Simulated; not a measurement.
# The self-interstitial H_i (6-fold void) in AlH3 (R-3c) at charge +1

How does the lattice of AlH3 (R-3c) respond to H_i (6-fold void) at charge +1, and which states lie at the filling edge? The model is a cell of 64 host atoms with 1 H put in.

Program: an electronic-structure code. Level of theory: plane-wave PAW DFT, PBEsol; relaxation and single points of a defect supercell at fixed charge in a uniform background. Results are calculated unless marked as measured.

Most raw output is cut from this account.

## (1) The structure

The cell holds 65 atoms: 16 Al and 49 H. Its edges and angles: a = 9.317 Å, b = 9.317 Å, c = 9.317 Å, α = 55.6°, β = 55.6°, γ = 55.6°. It derives from AlH3 (space group R-3c). Nearest the centre at fractional (0.091, 0.091, 0.091): H65 at 0.00 Å, H15 at 1.71 Å, H22 at 1.71 Å, H37 at 1.71 Å, H36 at 1.83 Å, H19 at 1.83 Å, H16 at 1.83 Å, Al2 at 2.13 Å. The cell carries charge +1.

Coordinates:

```xyz
65
Lattice="4.3455 2.5088 7.8505 -4.3455 2.5088 7.8505 0.0000 -5.0177 7.8505" Properties=species:S:1:pos:R:3 pbc="T T T"
Al    0.0000    0.0000    5.8878
Al    0.0000    0.0000    0.0000
H    -0.7552    1.2008    4.9065
H     1.4175    0.0536    4.9065
H     0.6623    1.2544    6.8691
H    -1.4175   -0.0536    6.8691
H     0.7552   -1.2008    6.8691
H    -0.6623   -1.2544    4.9065
Al    0.0000   -2.5088    9.8131
Al    0.0000   -2.5088    3.9252
H    -0.7552   -1.3081    8.8318
H     1.4175   -2.4552    8.8318
H     0.6623   -1.2544   10.7944
H    -1.4175   -2.5625   10.7944
H     0.7552   -3.7096   10.7944
H    -0.6623   -3.7633    8.8318
Al   -2.1727    1.2544    9.8131
Al   -2.1727    1.2544    3.9252
H    -2.9279    2.4552    8.8318
H    -0.7552    1.3081    8.8318
H    -1.5104    2.5088   10.7944
H    -3.5902    1.2008   10.7944
H    -1.4175    0.0536   10.7944
H    -2.8350    0.0000    8.8318
Al   -2.1727   -1.2544   13.7383
Al   -2.1727   -1.2544    7.8505
H    -2.9279   -0.0536   12.7570
H    -0.7552   -1.2008   12.7570
H    -1.5104    0.0000   14.7196
H    -3.5902   -1.3081   14.7196
H    -1.4175   -2.4552   14.7196
H    -2.8350   -2.5088   12.7570
Al    2.1727    1.2544    9.8131
Al    2.1727    1.2544    3.9252
H     1.4175    2.4552    8.8318
H     3.5902    1.3081    8.8318
H     2.8350    2.5088   10.7944
H     0.7552    1.2008   10.7944
H     2.9279    0.0536   10.7944
H     1.5104    0.0000    8.8318
Al    2.1727   -1.2544   13.7383
Al    2.1727   -1.2544    7.8505
H     1.4175   -0.0536   12.7570
H     3.5902   -1.2008   12.7570
H     2.8350    0.0000   14.7196
H     0.7552   -1.3081   14.7196
H     2.9279   -2.4552   14.7196
H     1.5104   -2.5088   12.7570
Al    0.0000    2.5088   13.7383
Al    0.0000    2.5088    7.8505
H    -0.7552    3.7096   12.7570
H     1.4175    2.5625   12.7570
H     0.6623    3.7633   14.7196
H    -1.4175    2.4552   14.7196
H     0.7552    1.3081   14.7196
H    -0.6623    1.2544   12.7570
Al    0.0000    0.0000   17.6635
Al    0.0000    0.0000   11.7757
H    -0.7552    1.2008   16.6822
H     1.4175    0.0536   16.6822
H     0.6623    1.2544   18.6448
H    -1.4175   -0.0536   18.6448
H     0.7552   -1.2008   18.6448
H    -0.6623   -1.2544   16.6822
H     0.0000    0.0000    2.1330
```

The host's dielectric constants go in as inputs: (4.97, 4.97, 5.17) for the electrons alone, (11.61, 11.61, 14.44) with the ions, computed on the host (DFPT, PBEsol).

The cell's shortest repeat is 8.7 Å.

## (2) Geometry, PBEsol

Random displacements of about 0.08 Å break the site symmetry at the start, so that the relaxation can reach a distorted minimum if there is one. Forces are taken at one point at (¼, ¼, ¼). The cell holds 1 electron fewer than the neutral one, with a uniform background that keeps it neutral on the whole.

Input file qp1.relax/input.yaml:

```yaml
crystal:
  lattice:
    - [2.17272665, 1.25442433, 3.92522725]
    - [-2.17272665, 1.25442433, 3.92522725]
    - [0.0, -2.50884861, 3.92522727]
  atoms:
    - { symbol: Al, position: [0.5, 0.5, 0.5] }
    - { symbol: Al, position: [0.0, 0.0, 0.0] }
    - { symbol: H, position: [0.40241194, 0.75, 0.09758806] }
    - { symbol: H, position: [0.75, 0.09758806, 0.40241194] }
    - { symbol: H, position: [0.90241194, 0.59758806, 0.25] }
    - { symbol: H, position: [0.25, 0.90241194, 0.59758806] }
    - { symbol: H, position: [0.59758806, 0.25, 0.90241194] }
    - { symbol: H, position: [0.09758806, 0.40241194, 0.75] }
  supercell: [2, 2, 2]
  defects:
    - { interstitial: { symbol: H, position: [0.090567, 0.090567, 0.090567] } }
total_charge: 1
basis:
  ecutwfc: 420
  xc_grid: 2
hamiltonian:
  xc: pbesol
kpoints:
  mp_grid: { grid: [1, 1, 1], shift: [0.25, 0.25, 0.25] }
scf:
  occupations: { method: fixed }
  max_iter: 80
output:
  forces: true
  charged_corrections:
    epsilon: [4.97, 4.97, 5.17]
    static_epsilon: [11.61, 11.61, 14.44]
relax:
  f_tol: 0.02
  max_steps: 80
  random_displacement: { amplitude: 0.08, seed: 6243 }
checkpoint:
  write: "../qp1.relax.run"
  compress: false
  write_wavefunctions: true
  write_every: 100000
```

Run with:

```bash
$ dft run input.yaml --threads 2 --pin off --max-ram 3768MiB --backend cpu --events-out ev --progress --plain --runs-dir out
```

Run time: 43 s. Hardware: 2 threads of Intel Xeon Platinum 8259CL at 2.50GHz (Skylake/Cascade Lake), shared host; peak memory 0.73 GiB; 81 s of CPU time.

Relaxation path:

```
step  energy less that of the first step (eV)  largest force component (eV/Å)
   1                                   0.0000                          2.6388
   2                                  -1.8850                          0.9553
   3                                  -2.4563                          1.1201
   4                                  -2.9133                          0.6467
   5                                  -3.1659                          1.3927
   6                                  -3.3578                          0.4249
   7                                  -3.4237                          0.1832
   8                                  -3.4527                          0.9320
   9                                  -3.4738                          0.5336
  10                                  -3.5276                          0.3014
  11                                  -3.5112                          0.3045
  12                                  -3.5646                          0.0548
  13                                  -3.5670                          0.0276
  14                                  -3.5682                          0.0093
```

Relaxation step 11 was tried and not accepted.

The atoms that moved most (Å, from the sites as typed, ahead of the random displacement, the mean shift of all atoms taken out):

```
atom      dx      dy      dz  length
 H65   0.799  -0.916   1.119   1.652
 H22  -0.361   0.154  -0.335   0.516
Al17   0.252   0.043  -0.193   0.320
Al10  -0.163  -0.197   0.169   0.306
 H20   0.200  -0.087  -0.128   0.253
 H44  -0.025  -0.217   0.102   0.241
 H46  -0.070   0.122  -0.013   0.141
 H61  -0.045   0.083  -0.022   0.097
```

The largest force component ends at 0.0093 eV/Å, within the tolerance of 0.02 eV/Å. The energy fell by 3.57 eV, counted from the randomly displaced start.

Neighbours of H65 at the end:

```
atom  distance (Å)
 H22         0.796
  H4         1.928
Al10         2.199
Al17         2.220
  H8         2.243
 H21         2.246
 H15         2.255
 H27         2.356
```

Among the atoms that came to bonding distance: H65–H22 0.80 Å (from 1.71).

## (3) Levels and charges at this geometry

This run also reports how far each state near the gap is spread.

Input file qp1.point/input.yaml:

```yaml
crystal:
  checkpoint: "../qp1.relax.run"
  host: checkpoint
total_charge: 1
basis:
  ecutwfc: 420
  xc_grid: 2
hamiltonian:
  xc: pbesol
kpoints:
  mp_grid: { grid: [1, 1, 1], shift: [0.25, 0.25, 0.25] }
scf:
  occupations: { method: fixed }
  max_iter: 80
output:
  forces: true
  eigenvalues: true
  charged_corrections:
    epsilon: [4.97, 4.97, 5.17]
    static_epsilon: [11.61, 11.61, 14.44]
    defect_position: [0.090567, 0.090567, 0.090567]
  eigenstates: { localisation: true }
  populations: true
  band_densities: [{ bands: [v1, v1] }, { bands: [c1, c1] }]
  write_density: true
  write_potential: true
  volumetric_format: npy
  elf: true
checkpoint:
  read: "../qp1.relax.run"
  write: "../qp1.point.run"
  compress: false
  write_wavefunctions: false
  write_every: 100000
```

Run time: 4.3 s. Hardware: 2 threads; peak memory 0.69 GiB; 7.6 s of CPU time.

States next to the filling edge at the first k-point, on the run's own zero (eigenstates.tsv). The participation number counts the atoms that a state is spread over, of 65; bands count from 0.

```
spin  band  energy (eV)  occupation  participation  largest share on  share
both    42        0.985        2.00           44.0               H13   0.04
both    43        1.028        2.00           47.1               H31   0.04
both    44        1.246        2.00           34.0               H28   0.05
both    45        1.345        2.00           40.3               H61   0.04
both    46        1.420        2.00           28.9               H14   0.08
both    47        1.427        2.00           40.7               H11   0.04
both    48        4.598        0.00           48.9              Al10   0.04
both    49        5.021        0.00           60.5              Al57   0.03
both    50        5.221        0.00           60.9              Al50   0.03
both    51        5.226        0.00           59.3              Al34   0.03
both    52        5.931        0.00           58.3              Al25   0.03
```

Under PBEsol at one point at (¼, ¼, ¼), the highest filled state is spread over 41 of 65 atoms, and the lowest empty one, 3.17 eV above it, is spread over 49 of 65 atoms.

Valence electrons by atom (Löwdin), nearest atoms first, with the excess over far atoms of the same element, which can also hold differences between inequivalent host sites (the log counts sites from 0):

```
atom  distance from the centre (Å)  electrons  excess
 H22                          1.31      0.929  -0.274
 H65                          1.66      0.928  -0.275
 H37                          1.71      1.213   0.010
 H15                          1.71      1.213   0.010
 H36                          1.77      1.209   0.006
 H16                          1.84      1.207   0.004
 H19                          1.87      1.210   0.007
 Al2                          2.15      2.294   0.001
```

Smooth density of the highest filled band in the ac plane at fractional y = 0.091, through the centre, with atoms of H within 0.45 Å of it.

Ten steps, logarithmic in the rise over the least value, from '0' (0.00 × 1e-2 Å⁻³) to '9' (4.83 × 1e-2 Å⁻³), each cell a mean:
```
66520369986424320135787534
56652157997534542014677543
45653135776423443202455532
23443224554311343210233322
01122234543101233211122211
00000135664201222211111100
00000135786421222100011000
00001124687531111000000000
00011222467642110000000000
00012333235532100012221000
10013456532333200134554211
32102578764234320135776412
44311469986445542025887632
45430257987545664114688642
24442035676434565312466541
12333113454311344311345431
01222223332100123212344320
00111224442100111112355310
00010124554211111112356520
00000002465321111111346531
00000110244421111111234431
00002333212321000123322221
21002456531121000234543101
44202478864122200135765313
```
Columns run along a (9.3 Å), rows up along c (9.3 Å). Atoms in or near the plane, at fractional coordinates: H at (0.37, 0.20), H at (0.30, 0.45), H at (0.38, 0.70), H at (0.30, 0.95), H at (0.88, 0.20), H at (0.80, 0.45), H at (0.86, 0.73), H at (0.79, 0.96).

Smooth density of the lowest empty band in the ac plane at fractional y = 0.091, through the centre, with atoms of H within 0.45 Å of it.

Ten steps, logarithmic in the rise over the least value, from '_' (0.01 × 1e-2 Å⁻³) to '@' (2.27 × 1e-2 Å⁻³), each cell a mean:
```
@@%%##--..--====**##%%%%%%%%##++..::======++**%%%%%%
@@@@##++..==++++==++##%%%%%%%%**--::==++++====**%%%%
%%%%%%++::==****++--==**##%%%%##==::==******====**%%
######++::==**####**----++####**++::==**####++----**
==**++==..--**######++--..==++++==::::++**##**++::::
::--==--....==**####**++::__::----::..--++****++==::
....::::..__::==**##**++==..____....__..--++++++==::
..........____..--++++==--::..______..::----==--::..
____........::--==++++==::..________..--==++**++==::
==..__....::--==**####**++--____..__..--++########**
**==..__::::--++##%%%%%%##**==____::::--++##%%%%%%##
%%##==__::----++##%%@@%%%%%%**--__::----++##%%@@%%%%
@@%%**::::====++**%%@@@@%%%%%%**::--++++++**%%@@@@@@
@@@@##==--++**++++**%%@@@@@@%%##==--++****++++%%@@@@
@@@@%%++--++####**==++##%%@@%%##++--++######++==##@@
%%%%##++::++##%%##++::==##%%%%##++::++##%%%%##==--**
++****++::==##%%%%##++::--++****==::--**%%%%%%**==::
::==++==::::++##%%%%**==..::====--....==**%%%%##**--
----------..::++####**++--____::::..__..==**##**++==
----------::..::==++++==--..____________..--++++==--
__..::::::::------====--..____________..--==++++==::
==..__..::::--++********==::__________..==**######**
##++::__..::--++####%%####++--____......--**%%%%%%%%
%%##++....::--++**%%%%%%%%##**--__::------++##%%%%@@
```
Columns run along a (9.3 Å), rows up along c (9.3 Å). Atoms in or near the plane, at fractional coordinates: H at (0.37, 0.20), H at (0.30, 0.45), H at (0.38, 0.70), H at (0.30, 0.95), H at (0.88, 0.20), H at (0.80, 0.45), H at (0.86, 0.73), H at (0.79, 0.96).

ELF in the ac plane at fractional y = 0.091, through the centre, with atoms of H within 0.45 Å of it. It is the smooth field of the valence electrons, not physical close to the nuclei.

Ten even steps from '_' (0.02) to '@' (1.00), each cell a mean:
```
++##**--..::%%@@@@@@%%::..==##++::__::%%@@@@@@%%::..
==%%%%**--..++@@@@@@@@++..==%%%%++::..==%%@@@@@@++..
::**%%##++::::++%%@@@@**::::++####==....==##%%%%++::
..::==++==::..::--++++--....::====--....::----==::..
..::::::....::====--::..__..::::......--****==::____
__::::..____--##@@%%==..____::--..____==@@@@@@++..__
__..::..____--%%@@@@@@++..__..::::____--%%@@@@@@++..
____________..**@@@@@@%%--______..____..++@@@@@@%%--
______________::##@@@@@@**..____________::**%%@@%%++
..________..::::--**%%%%**..________..::--::==****--
....______==####++--====--..________==%%%%**==......
====::____++@@@@@@##--....::::..____==@@@@@@%%==__..
**%%**--__::%%@@@@@@%%::..==**++::__::%%@@@@@@%%--..
++%%%%**::..++@@@@@@@@++..==%%%%**::..==%%@@@@@@**::
--++####==..::++%%@@@@++::::++####++::..==%%@@%%**::
..::--==--....::==++++--....::==++==::..::--====::..
..::........--++==--::..__..::::::::..::==++--::..__
::==++--____==%%@@##==..____::::..____::##@@%%++..__
..==****::__--%%@@@@%%==______::..____::##@@@@@@++..
__..--==--__..##@@@@@@##::______________++@@@@@@%%==
..____..______::##@@@@@@==______________..**@@@@@@**
::__________....--**%%%%==..________..::::::++%%%%**
::________--####++----==--..________==%%%%**----==--
----..____++@@@@@@##--....::--..____++@@@@@@%%==....
```
Columns run along a (9.3 Å), rows up along c (9.3 Å). Atoms in or near the plane, at fractional coordinates: H at (0.37, 0.20), H at (0.30, 0.45), H at (0.38, 0.70), H at (0.30, 0.95), H at (0.88, 0.20), H at (0.80, 0.45), H at (0.86, 0.73), H at (0.79, 0.96).

## (4) A variation

The same structure is run with another model, to see what that does to the forces and levels; the change is named below.

Input file qp1.try1/input.yaml:

```yaml
crystal:
  lattice:
    - [4.3454533, 2.50884866, 7.85045451]
    - [-4.3454533, 2.50884866, 7.85045451]
    - [0.0, -5.01769723, 7.85045454]
  atoms:
    - { symbol: Al, position: [0.25093583, 0.25046577, 0.24734139] }
    - { symbol: Al, position: [6.405e-05, 0.00046295, -0.00260337] }
[... 6 atom lines left out ...]
    - { symbol: Al, position: [0.25072116, 0.2506917, 0.74678232] }
[... 5 atom lines left out ...]
    - { symbol: H, position: [0.29916291, 0.12291807, 0.9496955] }
    - { symbol: H, position: [0.04848268, 0.2016585, 0.87385166] }
    - { symbol: Al, position: [0.27464153, 0.71430111, 0.23634887] }
[... 1 atom line left out ...]
    - { symbol: H, position: [0.20535646, 0.86893161, 0.04827523] }
[... 2 atom lines left out ...]
    - { symbol: H, position: [0.08052647, 0.98742256, 0.26430972] }
[... 10 atom lines left out ...]
    - { symbol: Al, position: [0.7486631, 0.25355167, 0.24554876] }
[... 2 atom lines left out ...]
    - { symbol: H, position: [0.88345238, 0.04540441, 0.20265229] }
    - { symbol: H, position: [0.95179796, 0.29818128, 0.1248521] }
[... 1 atom line left out ...]
    - { symbol: H, position: [0.80164222, 0.12388561, 0.44990757] }
[... 25 atom lines left out ...]
    - { symbol: H, position: [0.17017054, -0.01607906, 0.26006251] }
  host:
    repeats: [2, 2, 2]
    atoms:
      - { symbol: Al, position: [0.5, 0.5, 0.5] }
      - { symbol: Al, position: [0.0, 0.0, 0.0] }
      # ... 6 more atoms of the perfect host
total_charge: 1
basis:
  ecutwfc: 420
  xc_grid: 2
hamiltonian:
  xc: pbesol
  pseudopotentials: { kind: paw, source: jth }
kpoints:
  mp_grid: { grid: [1, 1, 1], shift: [0.25, 0.25, 0.25] }
scf:
  occupations: { method: fixed }
  algorithm: density_mixing
  max_iter: 80
output:
  forces: true
  eigenvalues: true
  charged_corrections:
    epsilon: [4.97, 4.97, 5.17]
    static_epsilon: [11.61, 11.61, 14.44]
    defect_position: [0.090567, 0.090567, 0.090567]
```

Wall time 0.03 s (2 threads); peak memory 0.05 GiB.

The input was rejected at the start.

The program's message: “Error: inconsistent input (hamiltonian.pseudopotentials.source, hamiltonian.xc, hamiltonian.pseudopotentials.xc_functional): this build's library has no table of `source: jth` for `kind: paw` and the …”

What was changed: scf.algorithm = "density_mixing" and hamiltonian.pseudopotentials = {"kind": "paw", "source": "jth"}.

From the caveats of place-levels on the PBEsol run of this state at one point at (¼, ¼, ¼), each cut to its opening words:

- charge +1: how wide its charge is, is not read beside other atoms or cores, and a band state would take no correction
- charge +1: its alignment with the host at atomic sites is doubtful: the bonds of the host's hydrogens, which are not read, differ in the charged cell from the host's by [...]

## (5) Results

| Item | Value |
| --- | --- |
| charge | +1 |
| total moment | none, the run has no spin polarisation |
| energy gained in the first finished relaxation of this state as set up | 3.57 eV, from the start as set up |
| largest displacement from the places given at the start | 1.65 Å |
| neighbours of H65 | H 0.80, H 1.93, Al 2.20, Al 2.22, H 2.24, H 2.25, H 2.25 Å |
| correction by place-levels, image charge and alignment (PBEsol) | 0.24 eV |
| highest filled state at the first k-point | spread over 41 of 65 atoms |
| lowest empty state at the first k-point | 3.17 eV above it, spread over 49 of 65 atoms |

At charge +1 the cell relaxes by 3.57 eV from its start (a figure that depends in part on that start) in its first finished relaxation; after the last one (PBEsol) atoms stand up to 1.65 Å from the places given at the start; at the first k-point the highest filled state is spread over 41 of 65 atoms and the lowest empty one lies 3.17 eV above it. place-levels (PBEsol) holds charge +1 at 0 μB, and puts (+1/0) at 2.84 eV (no change of the lowest state) above the valence top, with a gap of 2.33 eV. The energy fell by 3.568 eV from the randomly displaced start; against the sites as typed, H65 ends farthest off, by 1.65 Å, once the mean shift is taken out. H65 ends 1.66 Å from where it was put, so the defect's name tells the start alone. What this leaves open: one k-point off the zone centre stands for the whole zone; the images are only 8.7 Å apart; PBEsol makes the gap too small and tends to spread out bound carriers.

[Logs are printed without paths, hosts, clocks, repeated set-up lines and the standing remarks that a program may print on its own settings, such as how far it seeks lower states.]

[Hosts, paths, dates, database ids (printed as entryN), source tags and the programs' standing remarks are cut or masked in the printed files.]

[A defect's name tells the site on which it was built; relaxed atoms can leave that site.]

[For some hosts the program warned that the k-mesh of the response run may be too coarse for force constants and the static dielectric constant; such warnings are not shown here.]
